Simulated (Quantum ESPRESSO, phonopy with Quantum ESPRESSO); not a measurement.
# Grüneisen parameters and expansion of BeS (F-43m), part 5 of 8

Which modes of BeS drive its thermal expansion?

Experimental results on record:
- heat capacity C_P per formula unit 34.2 J/mol/K and bulk modulus 105 GPa near room temperature (given in “High-Throughput Prediction of Finite-Temperature Properties using the Quasi-Harmonic Approximation”, 2016, arXiv:1603.06924)

Quantum ESPRESSO 7.5; DFT LDA, scalar-relativistic, plane waves, PseudoDojo norm-conserving pseudopotentials.

So far. Step 4 (Self-consistent run): On a basis chosen for the relaxed cell the pressure is -0.008 GPa, small enough for phonons. Step 5 (Zone-centre response): The Born charges sum to zero within 0.0090 e; the rest is removed before use. Acoustic frequencies in this log differ from zero by the error of the sum rule, which ph.x does not impose.

The database entry behind the starting cell differs from later determinations by our own check (0.1 to 0.3 % short, probably kX units), so it need not match the best structure at ambient conditions.

## (6) Forces on a displaced cell

One atom (for the harmonic constants) or a pair of atoms (for the cubic ones) is moved by a few hundredths of an ångström; the forces on all atoms give a column of force constants. The threshold is tight because the forces are small.

System of this step: BeS. It takes space group Cm (No. 8, monoclinic). The conventional cell has a = 11.747 Å, b = 6.782 Å, c = 6.782 Å, α = 90.00°, β = 125.26°, γ = 90.00°. Nearest to Be lie 4 S at 2.08 to 2.09 Å. Nearest to Be lie 4 S at 2.06 to 2.08 Å. Nearest to Be lie 4 S at 2.08 Å. Be has 4 S at 2.08 Å nearest. Farther neighbours and most contacts between anions are not listed.

disp-00002.in

```
 &control
    calculation='scf',
    prefix='x',
    outdir='./tmp',
    pseudo_dir='./pseudo',
    tprnfor=.true.,
    disk_io='none',
 /
 &system
    ibrav=0,
    nat=16,
    ntyp=2,
    ecutwfc=88.0,
    occupations='fixed',
    nbnd=42,
 /
 &electrons
    conv_thr=1.0d-11,
    mixing_beta=0.7,
    electron_maxstep=100,
 /
ATOMIC_SPECIES
 Be      9.0122  Be.upf
 S      32.0600  S.upf
CELL_PARAMETERS angstrom
     0.000000000    4.795749926    4.795749926
     4.795749926    0.000000000    4.795749926
     4.795749926    4.795749926    0.000000000
ATOMIC_POSITIONS crystal
 Be     0.000000000   0.000000000   0.000000000
 Be     0.500000000   0.000000000   0.000000000
 Be     0.000000000   0.500000000   0.000000000
 Be     0.500000000   0.500000000   0.000000000
 Be     0.000000000   0.000000000   0.500000000
 Be     0.500000000   0.000000000   0.500000000
 Be     0.000000000   0.500000000   0.500000000
 Be     0.500000000   0.500000000   0.500000000
 S      0.127948889   0.125000000   0.125000000
 S      0.625000000   0.125000000   0.125000000
 S      0.125000000   0.625000000   0.125000000
 S      0.625000000   0.625000000   0.125000000
 S      0.125000000   0.125000000   0.625000000
 S      0.625000000   0.125000000   0.625000000
 S      0.125000000   0.625000000   0.625000000
 S      0.625000000   0.625000000   0.625000000
K_POINTS automatic
 3 3 3 0 0 0
```

Started as:

```sh
> OMP_NUM_THREADS=1 mpirun -n 4 pw.x -nk 4 -in disp-00002.in > disp-00002.out
```

The program printed:

```text
[banner, memory and clock lines left out]
Program PWSCF v.7.5

     Message from routine setup:
     using ibrav=0 with symmetry is DISCOURAGED, use correct ibrav instead

     G-vector sticks info

     bravais-lattice index     =            0
     lattice parameter (alat)  =      12.8165  a.u.
     unit-cell volume          =    1488.6623 (a.u.)^3
     number of atoms/cell      =           16
     number of atomic types    =            2
     number of electrons       =        80.00
     number of Kohn-Sham states=           42
     kinetic-energy cutoff     =      88.0000  Ry
     charge density cutoff     =     352.0000  Ry
     scf convergence threshold =      1.0E-11
     mixing beta               =       0.7000
     number of iterations used =            8  plain     mixing
     Exchange-correlation= SLA  PW   NOGX NOGC
                           (   1   4   0   0   0   0   0)

     celldm(1)=  12.816528  celldm(2)=   0.000000  celldm(3)=   0.000000
     celldm(4)=   0.000000  celldm(5)=   0.000000  celldm(6)=   0.000000

     crystal axes: (cart. coord. in units of alat)
               a(1) = (   0.000000   0.707107   0.707107 )
               a(2) = (   0.707107   0.000000   0.707107 )
               a(3) = (   0.707107   0.707107   0.000000 )

     reciprocal axes: (cart. coord. in units 2 pi/alat)
               b(1) = ( -0.707107  0.707107  0.707107 )
               b(2) = (  0.707107 -0.707107  0.707107 )
               b(3) = (  0.707107  0.707107 -0.707107 )

     PseudoPot. # 1 for Be read from file:
     ./pseudo/Be.upf
     Pseudo is Norm-conserving, Zval =  4.0
     Using radial grid of 1358 points,  4 beta functions with:
                l(1) =   0
                l(2) =   0
                l(3) =   1
                l(4) =   1

     PseudoPot. # 2 for S  read from file:
     ./pseudo/S.upf
     Pseudo is Norm-conserving + core correction, Zval =  6.0
     Using radial grid of 1132 points,  6 beta functions with:
                l(1) =   0
                l(2) =   0
                l(3) =   1
                l(4) =   1
                l(5) =   2
                l(6) =   2

     atomic species   valence    mass     pseudopotential
     Be                4.00     9.01220     Be( 1.00)
     S                 6.00    32.06000     S ( 1.00)

      2 Sym. Ops. (no inversion) found

   Cartesian axes

     site n.     atom                  positions (alat units)
         1        Be     tau(   1) = (   0.0000000   0.0000000   0.0000000  )
         2        Be     tau(   2) = (   0.0000000   0.3535534   0.3535534  )
         3        Be     tau(   3) = (   0.3535534   0.0000000   0.3535534  )
         4        Be     tau(   4) = (   0.3535534   0.3535534   0.7071068  )
         5        Be     tau(   5) = (   0.3535534   0.3535534   0.0000000  )
         6        Be     tau(   6) = (   0.3535534   0.7071068   0.3535534  )
         7        Be     tau(   7) = (   0.7071068   0.3535534   0.3535534  )
         8        Be     tau(   8) = (   0.7071068   0.7071068   0.7071068  )
         9        S      tau(   9) = (   0.1767767   0.1788619   0.1788619  )
        10        S      tau(  10) = (   0.1767767   0.5303301   0.5303301  )
        11        S      tau(  11) = (   0.5303301   0.1767767   0.5303301  )
        12        S      tau(  12) = (   0.5303301   0.5303301   0.8838835  )
        13        S      tau(  13) = (   0.5303301   0.5303301   0.1767767  )
        14        S      tau(  14) = (   0.5303301   0.8838835   0.5303301  )
        15        S      tau(  15) = (   0.8838835   0.5303301   0.5303301  )
        16        S      tau(  16) = (   0.8838835   0.8838835   0.8838835  )

     number of k points=    10
                       cart. coord. in units 2pi/alat
        k(    1) = (   0.0000000   0.0000000   0.0000000), wk =   0.0740741
        k(    2) = (   0.2357023   0.2357023  -0.2357023), wk =   0.2962963
        k(    3) = (   0.4714045   0.0000000  -0.0000000), wk =   0.1481481
        k(    4) = (  -0.0000000  -0.4714045   0.4714045), wk =   0.1481481
        k(    5) = (  -0.2357023   0.2357023   0.2357023), wk =   0.1481481
        k(    6) = (   0.2357023   0.2357023   0.2357023), wk =   0.1481481
        k(    7) = (  -0.0000000   0.4714045   0.0000000), wk =   0.2962963
        k(    8) = (  -0.0000000  -0.4714045  -0.4714045), wk =   0.1481481
        k(    9) = (  -0.4714045  -0.0000000  -0.4714045), wk =   0.2962963
        k(   10) = (   0.4714045   0.0000000  -0.4714045), wk =   0.2962963

     Dense  grid:   165807 G-vectors     FFT dimensions: (  80,  80,  80)

     Initial potential from superposition of free atoms

     starting charge      79.9983, renormalised to      80.0000
     Starting wfcs are   48 randomized atomic wfcs

     per-process dynamical memory:   200.0 Mb

     Self-consistent Calculation

     iteration #  1     ecut=    88.00 Ry     beta= 0.70
     Davidson diagonalization with overlap
     ethr =  1.00E-02,  avg # of iterations =  8.1

     Threshold (ethr) on eigenvalues was too large:
     Diagonalizing with lowered threshold

     Davidson diagonalization with overlap
     ethr =  4.85E-04,  avg # of iterations =  3.8

     total energy              =    -399.49710160 Ry
     estimated scf accuracy    <       0.38783567 Ry

     iteration #  2     ecut=    88.00 Ry     beta= 0.70
     Davidson diagonalization with overlap
     ethr =  4.85E-04,  avg # of iterations =  2.0

     total energy              =    -399.53418388 Ry
     estimated scf accuracy    <       0.02109176 Ry

     iteration #  3     ecut=    88.00 Ry     beta= 0.70
     Davidson diagonalization with overlap
     ethr =  2.64E-05,  avg # of iterations =  9.6

     total energy              =    -399.53748765 Ry
     estimated scf accuracy    <       0.00075930 Ry

     iteration #  4     ecut=    88.00 Ry     beta= 0.70
     Davidson diagonalization with overlap
     ethr =  9.49E-07,  avg # of iterations =  5.0

     total energy              =    -399.53763495 Ry
     estimated scf accuracy    <       0.00010082 Ry

     iteration #  5     ecut=    88.00 Ry     beta= 0.70
     Davidson diagonalization with overlap
     ethr =  1.26E-07,  avg # of iterations =  3.1

     total energy              =    -399.53766285 Ry
     estimated scf accuracy    <       0.00003613 Ry

     iteration #  6     ecut=    88.00 Ry     beta= 0.70
     Davidson diagonalization with overlap
     ethr =  4.52E-08,  avg # of iterations =  2.0

     total energy              =    -399.53766771 Ry
     estimated scf accuracy    <       0.00000603 Ry

     iteration #  7     ecut=    88.00 Ry     beta= 0.70
     Davidson diagonalization with overlap
     ethr =  7.54E-09,  avg # of iterations =  2.0

     total energy              =    -399.53766823 Ry
     estimated scf accuracy    <       0.00000050 Ry

     iteration #  8     ecut=    88.00 Ry     beta= 0.70
     Davidson diagonalization with overlap
     ethr =  6.29E-10,  avg # of iterations =  3.3

     total energy              =    -399.53766846 Ry
     estimated scf accuracy    <       0.00000039 Ry

     iteration #  9     ecut=    88.00 Ry     beta= 0.70
     Davidson diagonalization with overlap
     ethr =  4.88E-10,  avg # of iterations =  2.0

     total energy              =    -399.53766847 Ry
     estimated scf accuracy    <       0.00000005 Ry

     iteration # 10     ecut=    88.00 Ry     beta= 0.70
     Davidson diagonalization with overlap
     ethr =  5.70E-11,  avg # of iterations =  3.2

     total energy              =    -399.53766848 Ry
     estimated scf accuracy    <          3.6E-10 Ry

     iteration # 11     ecut=    88.00 Ry     beta= 0.70
     Davidson diagonalization with overlap
     ethr =  4.49E-13,  avg # of iterations =  5.0

     total energy              =    -399.53766848 Ry
     estimated scf accuracy    <          3.3E-10 Ry

     iteration # 12     ecut=    88.00 Ry     beta= 0.70
     Davidson diagonalization with overlap
     ethr =  4.12E-13,  avg # of iterations =  2.0

     total energy              =    -399.53766848 Ry
     estimated scf accuracy    <          6.2E-11 Ry

     iteration # 13     ecut=    88.00 Ry     beta= 0.70
     Davidson diagonalization with overlap
     ethr =  1.00E-13,  avg # of iterations =  2.0

     End of self-consistent calculation

          k = 0.0000 0.0000 0.0000 ( 20827 PWs)   bands (ev):

   -91.5365 -91.5180 -91.5178 -91.5177 -91.5175 -91.5174 -91.5170 -91.4983
    -8.1370  -6.4191  -6.4184  -6.4183  -6.4179  -5.8422  -5.8421  -5.8420
    -0.3029  -0.2998  -0.2998  -0.2965   0.5474   0.5510   0.5544   2.9606
     2.9681   2.9688   2.9688   2.9695   2.9770   4.6463   4.6609   4.6658
     4.6659   4.6660   4.6661   4.6711   4.6855   5.7496   5.7583   5.7674
     8.5873   8.5874

          k = 0.2357 0.2357-0.2357 ( 20770 PWs)   bands (ev):

   -91.5365 -91.5180 -91.5178 -91.5177 -91.5175 -91.5175 -91.5170 -91.4983
    -7.8107  -6.9876  -6.3064  -6.3026  -6.2988  -6.0231  -6.0190  -6.0147
     0.1659   0.1712   0.1765   0.8881   0.8943   0.9003   0.9952   2.3642
     2.3739   2.3834   3.2965   3.3018   3.3070   3.5056   3.5147   3.5239
     3.7814   4.1173   4.1229   4.1288   4.8718   4.8869   5.4021   5.4167
     9.6034   9.6059

          k = 0.4714 0.0000-0.0000 ( 20735 PWs)   bands (ev):

   -91.5365 -91.5180 -91.5178 -91.5177 -91.5175 -91.5174 -91.5170 -91.4983
    -7.7022  -6.6060  -6.5076  -6.4993  -6.4993  -6.4909  -5.7938  -5.7937
     0.5717   0.5815   0.5815   0.5911   0.9881   0.9882   1.7834   2.1587
     2.1590   2.3563   2.3564   3.2079   3.2228   3.2229   3.2374   3.4631
     3.4637   4.1830   4.5884   4.5972   4.5979   4.6060   4.7617   4.7618
     9.3688  10.5623

          k =-0.0000-0.4714 0.4714 ( 20761 PWs)   bands (ev):

   -91.5365 -91.5180 -91.5178 -91.5177 -91.5175 -91.5175 -91.5170 -91.4983
[...]
10.4014  10.7441

          k =-0.2357 0.2357 0.2357 ( 20770 PWs)   bands (ev):

[...]
9.6053   9.6079

          k = 0.2357 0.2357 0.2357 ( 20770 PWs)   bands (ev):

[...]
9.6008   9.6031

          k =-0.0000 0.4714 0.0000 ( 20735 PWs)   bands (ev):

[...]
9.3688  10.5624

          k =-0.0000-0.4714-0.4714 ( 20761 PWs)   bands (ev):

[...]
10.4017  10.7447

          k =-0.4714-0.0000-0.4714 ( 20761 PWs)   bands (ev):

[...]
0.6637   0.6682   0.9692   1.1856   1.1934   1.4578   1.9184   1.9278
     2.1579   2.1638   2.5093   2.6060   2.6162   3.2148   3.2199   3.7272
     3.7377   3.7722   3.8401   4.1700   4.1850   4.2321   4.2394   5.2762
    10.3982  10.7450

          k = 0.4714 0.0000-0.4714 ( 20761 PWs)   bands (ev):

   -91.5365 -91.5180 -91.5178 -91.5177 -91.5175 -91.5175 -91.5170 -91.4983
    -7.3109  -7.0408  -7.0311  -6.3791  -6.3732  -5.9615  -5.9591  -5.9571
     0.6671   0.6714   0.9647   1.1903   1.1982   1.4563   1.9160   1.9257
     2.1511   2.1570   2.5034   2.6076   2.6179   3.2182   3.2235   3.7187
     3.7291   3.7804   3.8378   4.1788   4.1932   4.2262   4.2337   5.2882
    10.4048  10.7458

     highest occupied, lowest unoccupied level (ev):     5.7674    8.5873

!    total energy              =    -399.53766848 Ry
     estimated scf accuracy    <          2.5E-13 Ry

     The total energy is the sum of the following terms:
     one-electron contribution =    -126.03695641 Ry
     hartree contribution      =      59.46227863 Ry
     xc contribution           =     -88.52798513 Ry
     ewald contribution        =    -244.43500557 Ry

     convergence has been achieved in  13 iterations

     Forces acting on atoms (cartesian axes, Ry/au):

     atom    1 type  1   force =     0.00153109    0.00200625    0.00200625
     atom    2 type  1   force =    -0.00173245    0.00216980    0.00216980
     atom    3 type  1   force =    -0.00001598    0.00046499    0.00045044
     atom    4 type  1   force =    -0.00000058   -0.00002725   -0.00002731
     atom    5 type  1   force =    -0.00001598    0.00045044    0.00046499
     atom    6 type  1   force =    -0.00000058   -0.00002731   -0.00002725
     atom    7 type  1   force =    -0.00001772   -0.00000929   -0.00000929
     atom    8 type  1   force =     0.00001863   -0.00000893   -0.00000893
     atom    9 type  2   force =     0.00022207   -0.00681573   -0.00681573
     atom   10 type  2   force =    -0.00000468    0.00112083    0.00112083
     atom   11 type  2   force =     0.00059690   -0.00015999    0.00052942
     atom   12 type  2   force =    -0.00058890    0.00052573   -0.00015860
     atom   13 type  2   force =     0.00059690    0.00052942   -0.00015999
     atom   14 type  2   force =    -0.00058890   -0.00015860    0.00052573
     atom   15 type  2   force =     0.00000030   -0.00006527   -0.00006527
     atom   16 type  2   force =    -0.00000013    0.00000492    0.00000492

     Total force =     0.011034     Total SCF correction =     0.000001
     Message from routine punch:
     Nothing written, as per user request (disk_io='none')
```

It took 1.7 min on 4 MPI ranks of Arm Neoverse V1, shared host; 7 min of CPU time.

Numbers from this step:

| Item | Value |
| --- | --- |
| gap on the k-mesh | 2.820 eV |

Force by atom:

```tsv
atom	x (eV/Å)	y (eV/Å)	z (eV/Å)	size
Be1	0.039	0.052	0.052	0.083
Be2	-0.045	0.056	0.056	0.091
Be3	0.000	0.012	0.012	0.017
Be4	0.000	-0.001	-0.001	0.001
Be5	0.000	0.012	0.012	0.017
Be6	0.000	-0.001	-0.001	0.001
Be7	0.000	0.000	0.000	0.001
Be8	0.000	0.000	0.000	0.001
S9	0.006	-0.175	-0.175	0.248
S10	0.000	0.029	0.029	0.041
S11	0.015	-0.004	0.014	0.021
S12	-0.015	0.014	-0.004	0.021
S13	0.015	0.014	-0.004	0.021
S14	-0.015	-0.004	0.014	0.021
S15	0.000	-0.002	-0.002	0.002
S16	0.000	0.000	0.000	0.000
```

At this level the gap is 2.82 eV on the k-mesh of the self-consistent run, which can miss the band edges.

## (7) Forces on a displaced cell

One atom (for the harmonic constants) or a pair of atoms (for the cubic ones) is moved by a few hundredths of an ångström; the forces on all atoms give a column of force constants. The threshold is tight because the forces are small.

disp-00001.in, as its differences from disp-00002.in of step 6:

```diff
@@ -29,3 +29,3 @@
 ATOMIC_POSITIONS crystal
- Be     0.000000000   0.000000000   0.000000000
+ Be     0.002948889   0.000000000   0.000000000
  Be     0.500000000   0.000000000   0.000000000
@@ -37,3 +37,3 @@
  Be     0.500000000   0.500000000   0.500000000
- S      0.127948889   0.125000000   0.125000000
+ S      0.125000000   0.125000000   0.125000000
  S      0.625000000   0.125000000   0.125000000
```

Started as:

```sh
> OMP_NUM_THREADS=1 mpirun -n 4 pw.x -nk 4 -in disp-00001.in > disp-00001.out
```

The program printed:

```text
[banner, memory and clock lines left out]
Program PWSCF v.7.5

     Message from routine setup:
     using ibrav=0 with symmetry is DISCOURAGED, use correct ibrav instead

     G-vector sticks info

     bravais-lattice index     =            0
     lattice parameter (alat)  =      12.8165  a.u.
     unit-cell volume          =    1488.6623 (a.u.)^3
     number of atoms/cell      =           16
     number of atomic types    =            2
     number of electrons       =        80.00
[...]
atom    1 type  1   force =    -0.00024231   -0.00564385   -0.00564385
     atom    2 type  1   force =     0.00000358    0.00079293    0.00079293
     atom    3 type  1   force =     0.00038010   -0.00054457    0.00041496
[...]
atom   15 type  2   force =    -0.00001850   -0.00000922   -0.00000922
     atom   16 type  2   force =     0.00001806   -0.00000899   -0.00000899

     Total force =     0.009547     Total SCF correction =     0.000003
     Message from routine punch:
     Nothing written, as per user request (disk_io='none')
[key lines of the parts left out:]
!    total energy              =    -399.53769981 Ry
convergence has been achieved in  13 iterations
```

Run time: 1.8 min. Hardware: 4 MPI ranks.

## (8) Lattice dynamics at this volume, V/V0 1

This step: DFT LDA, scalar-relativistic, plane waves, PseudoDojo norm-conserving pseudopotentials (phonopy with Quantum ESPRESSO 4.10.0 / 7.5).

It took 1.8 min on 8 threads; 14 min of CPU time.

Numbers from this step:

```yaml
point_group: -43m
highest_frequency: 680.7 cm⁻¹
debye_temperature_from_the_second_moment: 851 K
lowest_frequency_on_the_path: 0 cm⁻¹
zero_point_energy: 0.1552 eV/cell
gamma_frequencies: 0, 0, 0, 593.9, 593.9, 593.9 cm⁻¹ (negative: imaginary)
```

Phonopy, LO-TO term from ph.x's tensors. Phonon branches along the path, in cm⁻¹:

```tsv
point	branch 1	branch 2	branch 3	branch 4	branch 5	branch 6
Γ	0	0	0	594	594	681
halfway	155	155	264	570	570	679
X	229	229	377	542	542	675
halfway	225	251	370	545	548	665
U	212	288	353	554	564	639
jump to K	212	288	353	554	564	639
halfway	130	194	271	582	585	649
Γ	0	0	0	594	594	681
halfway	113	113	256	585	585	660
L	162	162	375	576	576	631
halfway	194	248	358	564	588	617
W	262	266	346	548	591	617
halfway	245	246	364	545	558	655
X	229	229	377	542	542	675
```

The phonon branches as a text plot (rows in cm⁻¹):

```
    667 |****************        ************                ****
    638 |                **   ***            ********       *
    610 |                  ***                       *******
    581 |*******           **********************************
    553 |       ************                          ***********
    525 |
    496 |
    468 |
    440 |
    411 |
    383 |          *****                         ****         ***
    355 |         *     ****                   **    *********
    326 |                   **
    298 |       **        **  **             **
    269 |     **        **  **  *           *          ******
    241 |            ***      **                      * **   ****
    213 |    *    ***  ****      **        *         * *
    184 |       **         ***  *                 *****
    156 |  ** **              ** ****          *****
    128 |    *                  *        **  **
     99 |                        ****      **
     71 | ***                      ***  ***
     43 | *                          *  *
     14 |*                            **
         Γ           X  U|K            Γ         L        W     X
```

Harmonic. Thermo, by row:

```tsv
T (K)	F_vib (meV/atom)	S (J/mol-atom/K)	C_V (J/mol-atom/K)
0	77.63	0	0
50	77.57	0.446	1.37
100	76.83	2.669	5.584
150	74.67	5.697	9.544
200	70.89	8.926	12.96
250	65.43	12.12	15.66
300	58.35	15.17	17.68
350	49.75	18.01	19.18
400	39.72	20.65	20.29
450	28.38	23.09	21.12
500	15.82	25.35	21.76
550	2.14	27.45	22.26
600	-12.6	29.4	22.65
650	-28.31	31.23	22.96
700	-44.94	32.94	23.22
750	-62.43	34.55	23.43
800	-80.73	36.06	23.6
850	-99.79	37.5	23.75
900	-119.6	38.86	23.87
950	-140.1	40.15	23.98
1000	-161.2	41.38	24.07
```

The modes has structure finer than the step of the table below, so its rows give means over 25 cm⁻¹, whole bins alone (the curve runs from -10 to 711 cm⁻¹). Peaks (cm⁻¹: height): Be 579.6: 0.0493, 624.9: 0.0176; S 216.8: 0.0133, 348.3: 0.0227, 579.6: 0.0104.

Phonopy on the run's constants, 21x21x21 mesh, Gaussian sigma 5.2 cm⁻¹. The modes by wavenumber; means over each step; values in 1/cm⁻¹/cell:

```tsv
wavenumber (cm⁻¹)	Be	S
25	3.3e-5	1.2e-4
50	1.4e-4	5.0e-4
75	3.1e-4	0.00112
100	5.9e-4	0.00219
125	0.00103	0.00390
150	0.00186	0.00731
175	0.00291	0.0118
200	0.00300	0.0127
225	0.00273	0.0124
250	0.00172	0.00928
275	0.00138	0.00868
300	5.5e-4	0.00420
325	5.1e-4	0.00663
350	5.1e-4	0.0178
375	5.6e-5	0.00396
400	0	7.6e-6
425	0	0
450	0	0
475	0	0
500	0	0
525	3.1e-4	7.7e-5
550	0.0172	0.00408
575	0.0397	0.00849
600	0.0100	0.00167
625	0.0151	9.9e-4
650	0.0129	0.00106
675	0.00742	9.5e-4
```

No LO-TO term. Modes at Γ, with each element's share of the kinetic energy:

```tsv
mode	frequency (cm⁻¹)	symmetry	Be %	S %
1	0.0	T2	22	78
2	0.0	T2	22	78
3	0.0	T2	22	78
4	593.9	T2	78	22
5	593.9	T2	78	22
6	593.9	T2	78	22
```

Displacements in mode 6 (593.9 cm⁻¹), the largest set to 1:
```
Be1  1.00  0.00  0.00
S2  -0.28  0.00  0.00
```

No mode is imaginary beyond numerical noise along the path.

The time given is that of the 2 pw.x runs on displaced cells behind this step.

(Part 5 of 8 ends here.)

[Logs are printed without paths, hosts, clocks, repeated set-up lines and the standing remarks that a program may print on its own settings, such as how far it seeks lower states.]

[Hosts, paths, dates, database ids (printed as entryN), source tags and the programs' standing remarks are cut or masked in the printed files.]

[A step with changed settings may run another functional than the one named; its input shows which.]

[Of the runs on displaced cells, only some may be shown.]
